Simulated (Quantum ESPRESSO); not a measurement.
# Grüneisen parameters and expansion of ZrO2 (Fm-3m), part 3 of 9

Wanted: mode Grüneisen parameters of ZrO2 and a free-energy fit over volumes.

Quantum ESPRESSO 7.5; DFT PBE+D3(BJ), scalar-relativistic, plane waves, GBRV ultrasoft pseudopotentials.

So far. Step 2 (Probe on a coarse mesh): The start is under 2.6 GPa at this level and looks like an insulator or semiconductor on this mesh. Step 3 (Relaxation): After the last step pw.x solved the final cell once more on a basis chosen for it, which moves the energy without moving the atoms.

The database entry behind the starting cell differs from later determinations by our own check (about 0.5 % short), so it need not match the best structure at ambient conditions.

### Step 4. Self-consistent run

A tight ground state at this cell gives the energy of this member; its pressure is the stress at this cutoff, which can carry an offset from the finite basis.

The input, scf.in:

```
&CONTROL
  calculation = 'scf'
  prefix      = 'x'
  outdir      = './tmp'
  pseudo_dir  = './pseudo'
  tprnfor     = .true.
  tstress     = .true.
/
&SYSTEM
  ibrav           = 0
  nat             = 3
  ntyp            = 2
  ecutwfc         = 45.0
  ecutrho         = 270.0
  occupations     = 'fixed'
  nbnd            = 14
  vdw_corr        = 'grimme-d3'
  dftd3_version   = 4
  dftd3_threebody = .false.
/
&ELECTRONS
  conv_thr         = 1.0d-12
  mixing_beta      = 0.7
  electron_maxstep = 100
/
ATOMIC_SPECIES
 Zr     91.2240  Zr.upf
 O      15.9990  O.upf
CELL_PARAMETERS angstrom
     0.000000000    2.544043411    2.544043411
     2.544043411    0.000000000    2.544043411
     2.544043411    2.544043411    0.000000000
ATOMIC_POSITIONS crystal
 Zr     0.000000000   0.000000000   0.000000000
 O      0.250000000   0.250000000   0.250000000
 O      0.750000000   0.750000000   0.750000000
K_POINTS automatic
 8 8 8 0 0 0
```

The run is started by

```console
> OMP_NUM_THREADS=1 mpirun -n 8 pw.x -nk 8 -in scf.in > scf.out
```

Log:

```text
[banner, memory and clock lines left out]
Program PWSCF v.7.5

     Message from routine setup:
     using ibrav=0 with symmetry is DISCOURAGED, use correct ibrav instead

     G-vector sticks info

     bravais-lattice index     =            0
     lattice parameter (alat)  =       6.7989  a.u.
     unit-cell volume          =     222.2287 (a.u.)^3
     number of atoms/cell      =            3
     number of atomic types    =            2
     number of electrons       =        24.00
     number of Kohn-Sham states=           14
     kinetic-energy cutoff     =      45.0000  Ry
     charge density cutoff     =     270.0000  Ry
     scf convergence threshold =      1.0E-12
     mixing beta               =       0.7000
     number of iterations used =            8  plain     mixing
     Exchange-correlation= SLA  PW   PBE  PBE
                           (   1   4   3   4   0   0   0)

     celldm(1)=   6.798896  celldm(2)=   0.000000  celldm(3)=   0.000000
     celldm(4)=   0.000000  celldm(5)=   0.000000  celldm(6)=   0.000000

     crystal axes: (cart. coord. in units of alat)
               a(1) = (   0.000000   0.707107   0.707107 )
               a(2) = (   0.707107   0.000000   0.707107 )
               a(3) = (   0.707107   0.707107   0.000000 )

     reciprocal axes: (cart. coord. in units 2 pi/alat)
               b(1) = ( -0.707107  0.707107  0.707107 )
               b(2) = (  0.707107 -0.707107  0.707107 )
               b(3) = (  0.707107  0.707107 -0.707107 )

     PseudoPot. # 1 for Zr read from file:
     ./pseudo/Zr.upf
     Pseudo is Ultrasoft + core correction, Zval = 12.0
     Using radial grid of  887 points,  6 beta functions with:
                l(1) =   0
                l(2) =   0
                l(3) =   1
                l(4) =   1
                l(5) =   2
                l(6) =   2
     Q(r) pseudized with  6 coefficients,  rinner =    1.200   1.200   1.200
                                                       1.200   1.200

     PseudoPot. # 2 for O  read from file:
     ./pseudo/O.upf
     Pseudo is Ultrasoft + core correction, Zval =  6.0
     Using radial grid of  737 points,  5 beta functions with:
                l(1) =   0
                l(2) =   0
                l(3) =   1
                l(4) =   1
                l(5) =   2
     Q(r) pseudized with  8 coefficients,  rinner =    0.900   0.900   0.900
                                                       0.900   0.900

     atomic species   valence    mass     pseudopotential
     Zr               12.00    91.22400     Zr( 1.00)
     O                 6.00    15.99900     O ( 1.00)

     48 Sym. Ops., with inversion, found

   Cartesian axes

     site n.     atom                  positions (alat units)
         1        Zr     tau(   1) = (   0.0000000   0.0000000   0.0000000  )
         2        O      tau(   2) = (   0.3535534   0.3535534   0.3535534  )
         3        O      tau(   3) = (   1.0606602   1.0606602   1.0606602  )

     DFT-D3 Dispersion Correction (no 3-body):
       Reference C6 values for interpolation:

         atom   Coordination number   C6
         O          0.000            31.01
         O          0.993            25.63
         O          1.989            20.74
         Zr         0.000          3645.44
         Zr         1.935          1137.36
         Zr         3.911           917.38

       Values used:

         atom   Coordination number  R0_AB[au]  C6      C8
         Zr        15.426            3.836    917.38 152111.45
         O          3.966            2.345     20.74    418.58
         O          3.966            2.345     20.74    418.58

         Molecular C6 ( Ry / a.u.^6 ) =      1499.46

     number of k points=    29
                       cart. coord. in units 2pi/alat
        k(    1) = (   0.0000000   0.0000000   0.0000000), wk =   0.0039062
        k(    2) = (   0.0883883   0.0883883  -0.0883883), wk =   0.0312500
        k(    3) = (   0.1767767   0.1767767  -0.1767767), wk =   0.0312500
        k(    4) = (   0.2651650   0.2651650  -0.2651650), wk =   0.0312500
        k(    5) = (  -0.3535534  -0.3535534   0.3535534), wk =   0.0156250
        k(    6) = (   0.1767767   0.0000000   0.0000000), wk =   0.0234375
        k(    7) = (   0.2651650   0.0883883  -0.0883883), wk =   0.0937500
        k(    8) = (   0.3535534   0.1767767  -0.1767767), wk =   0.0937500
        k(    9) = (  -0.2651650  -0.4419417   0.4419417), wk =   0.0937500
        k(   10) = (  -0.1767767  -0.3535534   0.3535534), wk =   0.0937500
        k(   11) = (  -0.0883883  -0.2651650   0.2651650), wk =   0.0937500
        k(   12) = (   0.0000000  -0.1767767   0.1767767), wk =   0.0468750
        k(   13) = (   0.3535534   0.0000000   0.0000000), wk =   0.0234375
        k(   14) = (   0.4419417   0.0883883  -0.0883883), wk =   0.0937500
        k(   15) = (  -0.1767767  -0.5303301   0.5303301), wk =   0.0937500
        k(   16) = (  -0.0883883  -0.4419417   0.4419417), wk =   0.0937500
[...]
k(   22) = (   0.3535534   0.1767767   0.0000000), wk =   0.0937500
        k(   23) = (  -0.2651650  -0.4419417   0.6187184), wk =   0.1875000
        k(   24) = (  -0.1767767  -0.3535534   0.5303301), wk =   0.0937500
        k(   25) = (  -0.1767767  -0.5303301   0.7071068), wk =   0.0937500
        k(   26) = (  -0.0883883  -0.4419417   0.6187184), wk =   0.1875000
        k(   27) = (   0.0000000  -0.3535534   0.5303301), wk =   0.0937500
        k(   28) = (  -0.7071068   0.1767767  -0.0000000), wk =   0.0468750
        k(   29) = (  -0.7071068   0.3535534   0.0000000), wk =   0.0234375

     Dense  grid:    16625 G-vectors     FFT dimensions: (  36,  36,  36)

     Smooth grid:     9185 G-vectors     FFT dimensions: (  30,  30,  30)

     Check: negative core charge=   -0.000003

     Initial potential from superposition of free atoms

     starting charge      23.9978, renormalised to      24.0000

     negative rho (up, down):  6.146E-02 0.000E+00
     Starting wfcs are   21 randomized atomic wfcs

     per-process dynamical memory:    25.2 Mb

     Self-consistent Calculation

     iteration #  1     ecut=    45.00 Ry     beta= 0.70
     Davidson diagonalization with overlap
     ethr =  1.00E-02,  avg # of iterations =  2.0

     negative rho (up, down):  6.392E-02 0.000E+00

     total energy              =    -163.68811729 Ry
     estimated scf accuracy    <       1.15292737 Ry

     iteration #  2     ecut=    45.00 Ry     beta= 0.70
     Davidson diagonalization with overlap
     ethr =  4.80E-03,  avg # of iterations =  4.2

     negative rho (up, down):  6.401E-02 0.000E+00

[...]
total energy              =    -164.26074463 Ry
     estimated scf accuracy    <       0.00000009 Ry

     iteration # 11     ecut=    45.00 Ry     beta= 0.70
     Davidson diagonalization with overlap
     ethr =  3.68E-10,  avg # of iterations =  2.4

     negative rho (up, down):  6.579E-02 0.000E+00

     total energy              =    -164.26074464 Ry
     estimated scf accuracy    <          3.2E-09 Ry

     iteration # 12     ecut=    45.00 Ry     beta= 0.70
     Davidson diagonalization with overlap
     ethr =  1.33E-11,  avg # of iterations =  3.9

     negative rho (up, down):  6.579E-02 0.000E+00

     total energy              =    -164.26074465 Ry
     estimated scf accuracy    <          6.8E-10 Ry

     iteration # 13     ecut=    45.00 Ry     beta= 0.70
     Davidson diagonalization with overlap
     ethr =  2.83E-12,  avg # of iterations =  1.2

     negative rho (up, down):  6.579E-02 0.000E+00

     total energy              =    -164.26074465 Ry
     estimated scf accuracy    <          1.8E-10 Ry

     iteration # 14     ecut=    45.00 Ry     beta= 0.70
     Davidson diagonalization with overlap
     ethr =  7.61E-13,  avg # of iterations =  1.9

     negative rho (up, down):  6.579E-02 0.000E+00

     total energy              =    -164.26074465 Ry
     estimated scf accuracy    <          9.6E-11 Ry

     iteration # 15     ecut=    45.00 Ry     beta= 0.70
     Davidson diagonalization with overlap
     ethr =  4.01E-13,  avg # of iterations =  2.4

     negative rho (up, down):  6.579E-02 0.000E+00

     End of self-consistent calculation

          k = 0.0000 0.0000 0.0000 (  1139 PWs)   bands (ev):

   -35.8216 -13.6404 -13.6404 -13.6404  -5.9034  -3.3275   7.0301   7.0301
     7.0301  11.7346  11.7346  11.7346  15.6360  15.6360

          k = 0.0884 0.0884-0.0884 (  1137 PWs)   bands (ev):

   -35.8147 -13.7523 -13.6509 -13.6509  -5.6855  -3.4845   7.1808   7.1808
     7.4500  11.3680  11.4563  11.4563  15.9207  15.9207

          k = 0.1768 0.1768-0.1768 (  1131 PWs)   bands (ev):

   -35.7980 -14.0044 -13.6760 -13.6760  -5.2165  -3.7656   7.5505   7.5505
     8.4389  10.6357  10.9672  10.9672  16.3301  16.3301

          k = 0.2652 0.2652-0.2652 (  1143 PWs)   bands (ev):

   -35.7812 -14.2356 -13.7008 -13.7008  -4.9486  -3.7911   7.9112   7.9112
     9.3772  10.0263  10.6792  10.6792  16.3703  16.3703

          k =-0.3536-0.3536 0.3536 (  1158 PWs)   bands (ev):

   -35.7742 -14.3262 -13.7111 -13.7111  -4.9359  -3.6872   8.0475   8.0475
     9.7381   9.7926  10.6243  10.6243  16.2742  16.2742

          k = 0.1768 0.0000 0.0000 (  1151 PWs)   bands (ev):

   -35.8124 -13.7649 -13.6665 -13.6665  -5.6069  -3.5411   7.2150   7.2150
     7.6470  10.5410  11.7694  11.7694  15.8068  16.1104

          k = 0.2652 0.0884-0.0884 (  1130 PWs)   bands (ev):

   -35.7990 -13.9514 -13.6960 -13.6952  -5.1959  -3.7991   7.5066   7.5237
     8.5135   9.6605  11.4897  11.5559  16.1162  16.4524

          k = 0.3536 0.1768-0.1768 (  1141 PWs)   bands (ev):

   -35.7822 -14.1664 -13.7431 -13.7200  -4.8257  -3.9263   7.8394   7.8885
     9.1910   9.5719  11.0091  11.1325  16.3187  16.5648

          k =-0.2652-0.4419 0.4419 (  1133 PWs)   bands (ev):

   -35.7720 -14.2857 -13.7847 -13.7267  -4.7813  -3.7931   7.8741   8.1896
     9.1710  10.2004  10.6449  10.9039  16.3787  16.3992

          k =-0.1768-0.3536 0.3536 (  1131 PWs)   bands (ev):

   -35.7743 -14.2543 -13.7947 -13.7113  -4.7790  -3.8363   7.7644   8.2740
     9.3695  10.0393  10.1989  11.2298  16.1946  16.6232

          k =-0.0884-0.2652 0.2652 (  1130 PWs)   bands (ev):

   -35.7878 -14.0904 -13.7633 -13.6828  -4.9266  -3.9106   7.5648   7.9529
     9.1808   9.8716  10.2401  11.6044  16.1605  16.7118

          k = 0.0000-0.1768 0.1768 (  1151 PWs)   bands (ev):

   -35.8045 -13.8829 -13.7021 -13.6577  -5.3713  -3.6904   7.3227   7.4643
     8.1105  10.6104  10.7898  11.7992  16.0091  16.3911

          k = 0.3536 0.0000 0.0000 (  1118 PWs)   bands (ev):

   -35.7902 -14.0397 -13.7290 -13.7290  -4.8802  -3.9987   7.7552   7.7552
     8.5297   9.2409  11.6936  11.6936  16.2562  16.4687

          k = 0.4419 0.0884-0.0884 (  1128 PWs)   bands (ev):

   -35.7767 -14.1792 -13.7898 -13.7574  -4.4862  -4.1769   7.6696   8.1503
     8.2918  10.2787  11.3555  11.3592  16.4881  16.5099

          k =-0.1768-0.5303 0.5303 (  1128 PWs)   bands (ev):

   -35.7664 -14.2384 -13.8975 -13.7640  -4.4579  -4.0059   7.3960   8.5502
     8.5907  10.6944  11.0574  11.1175  16.4454  16.6919

          k =-0.0884-0.4419 0.4419 (  1137 PWs)   bands (ev):

   -35.7655 -14.1896 -13.9859 -13.7451  -4.4564  -3.9807   7.4759   8.6818
     8.8882   9.8543  11.0284  11.4032  16.2303  16.9098

          k = 0.0000-0.3536 0.3536 (  1125 PWs)   bands (ev):

[...]
k = 0.5303-0.0000 0.0000 (  1126 PWs)   bands (ev):

[...]
k =-0.0884-0.6187 0.6187 (  1135 PWs)   bands (ev):

[...]
k = 0.0000-0.5303 0.5303 (  1136 PWs)   bands (ev):

[...]
k =-0.7071 0.0000 0.0000 (  1138 PWs)   bands (ev):

[...]
k = 0.3536 0.1768 0.0000 (  1131 PWs)   bands (ev):

   -35.7855 -14.0828 -13.7871 -13.7088  -4.7844  -4.0190   7.6293   8.0161
[...]
k =-0.2652-0.4419 0.6187 (  1136 PWs)   bands (ev):

   -35.7720 -14.1921 -13.8788 -13.7372  -4.5268  -4.0422   7.6723   8.3495
[...]
k =-0.1768-0.3536 0.5303 (  1128 PWs)   bands (ev):

   -35.7664 -14.2331 -13.9171 -13.7512  -4.5392  -3.9197   7.6815   8.2691
[...]
k =-0.1768-0.5303 0.7071 (  1129 PWs)   bands (ev):

   -35.7665 -14.2439 -13.8708 -13.7839  -4.3120  -4.1568   7.2060   8.3196
     8.7880  10.7391  11.2112  11.2862  16.4398  16.7358

          k =-0.0884-0.4419 0.6187 (  1133 PWs)   bands (ev):

   -35.7609 -14.2056 -13.9981 -13.7946  -4.3120  -4.0305   7.2283   8.1639
     9.3179  10.1901  11.0529  11.7726  16.5082  16.8676

          k = 0.0000-0.3536 0.5303 (  1138 PWs)   bands (ev):

   -35.7632 -14.1340 -14.0566 -13.7720  -4.2660  -4.1217   7.5360   8.0624
     9.3793   9.7969  11.2065  11.5235  16.3741  16.9233

          k =-0.7071 0.1768-0.0000 (  1134 PWs)   bands (ev):

   -35.7586 -14.3035 -13.9052 -13.8182  -4.4250  -3.8788   6.6750   8.6104
     9.3338  10.4909  10.8186  12.1706  16.3455  16.9995

          k =-0.7071 0.3536 0.0000 (  1144 PWs)   bands (ev):

   -35.7586 -14.1103 -14.1103 -13.8202  -4.1439  -4.1439   7.5222   7.6046
     9.8877   9.8877  10.8898  12.0654  16.7221  16.8612

     highest occupied, lowest unoccupied level (ev):    12.2673   15.6360

!    total energy              =    -164.26074465 Ry
     estimated scf accuracy    <          8.7E-14 Ry

     The total energy is the sum of the following terms:
     one-electron contribution =     -23.58873287 Ry
     hartree contribution      =      27.16921245 Ry
     xc contribution           =     -32.60430022 Ry
     ewald contribution        =    -135.17798118 Ry
     DFT-D3 Dispersion         =      -0.05894283 Ry

     convergence has been achieved in  15 iterations

     negative rho (up, down):  6.579E-02 0.000E+00

     Forces acting on atoms (cartesian axes, Ry/au):

     atom    1 type  1   force =     0.00000000   -0.00000000   -0.00000000
     atom    2 type  2   force =    -0.00000000    0.00000000   -0.00000000
     atom    3 type  2   force =     0.00000000   -0.00000000    0.00000000

     Total force =     0.000000     Total SCF correction =     0.000000

     Computing stress (Cartesian axis) and pressure

     negative rho (up, down):  6.579E-02 0.000E+00
          total   stress  (Ry/bohr**3)                   (kbar)     P=       -0.11
  -0.00000075  -0.00000000   0.00000000           -0.11       -0.00        0.00
   0.00000000  -0.00000075   0.00000000            0.00       -0.11        0.00
   0.00000000   0.00000000  -0.00000075            0.00        0.00       -0.11

     XML data file, charge density, pseudopotentials, collected wavefunctions
```

Wall time 2.9 s (8 MPI ranks of Arm Neoverse V2, shared host); 22 s of CPU time.

On a basis chosen for the relaxed cell the pressure is -0.011 GPa, small enough for phonons.

(Part 3 of 9 ends here.)

[Logs are printed without paths, hosts, clocks, repeated set-up lines and the standing remarks that a program may print on its own settings, such as how far it seeks lower states.]

[Hosts, paths, dates, database ids (printed as entryN), source tags and the programs' standing remarks are cut or masked in the printed files.]

[A step with changed settings may run another functional than the one named; its input shows which.]

[Of the runs on displaced cells, only some may be shown.]
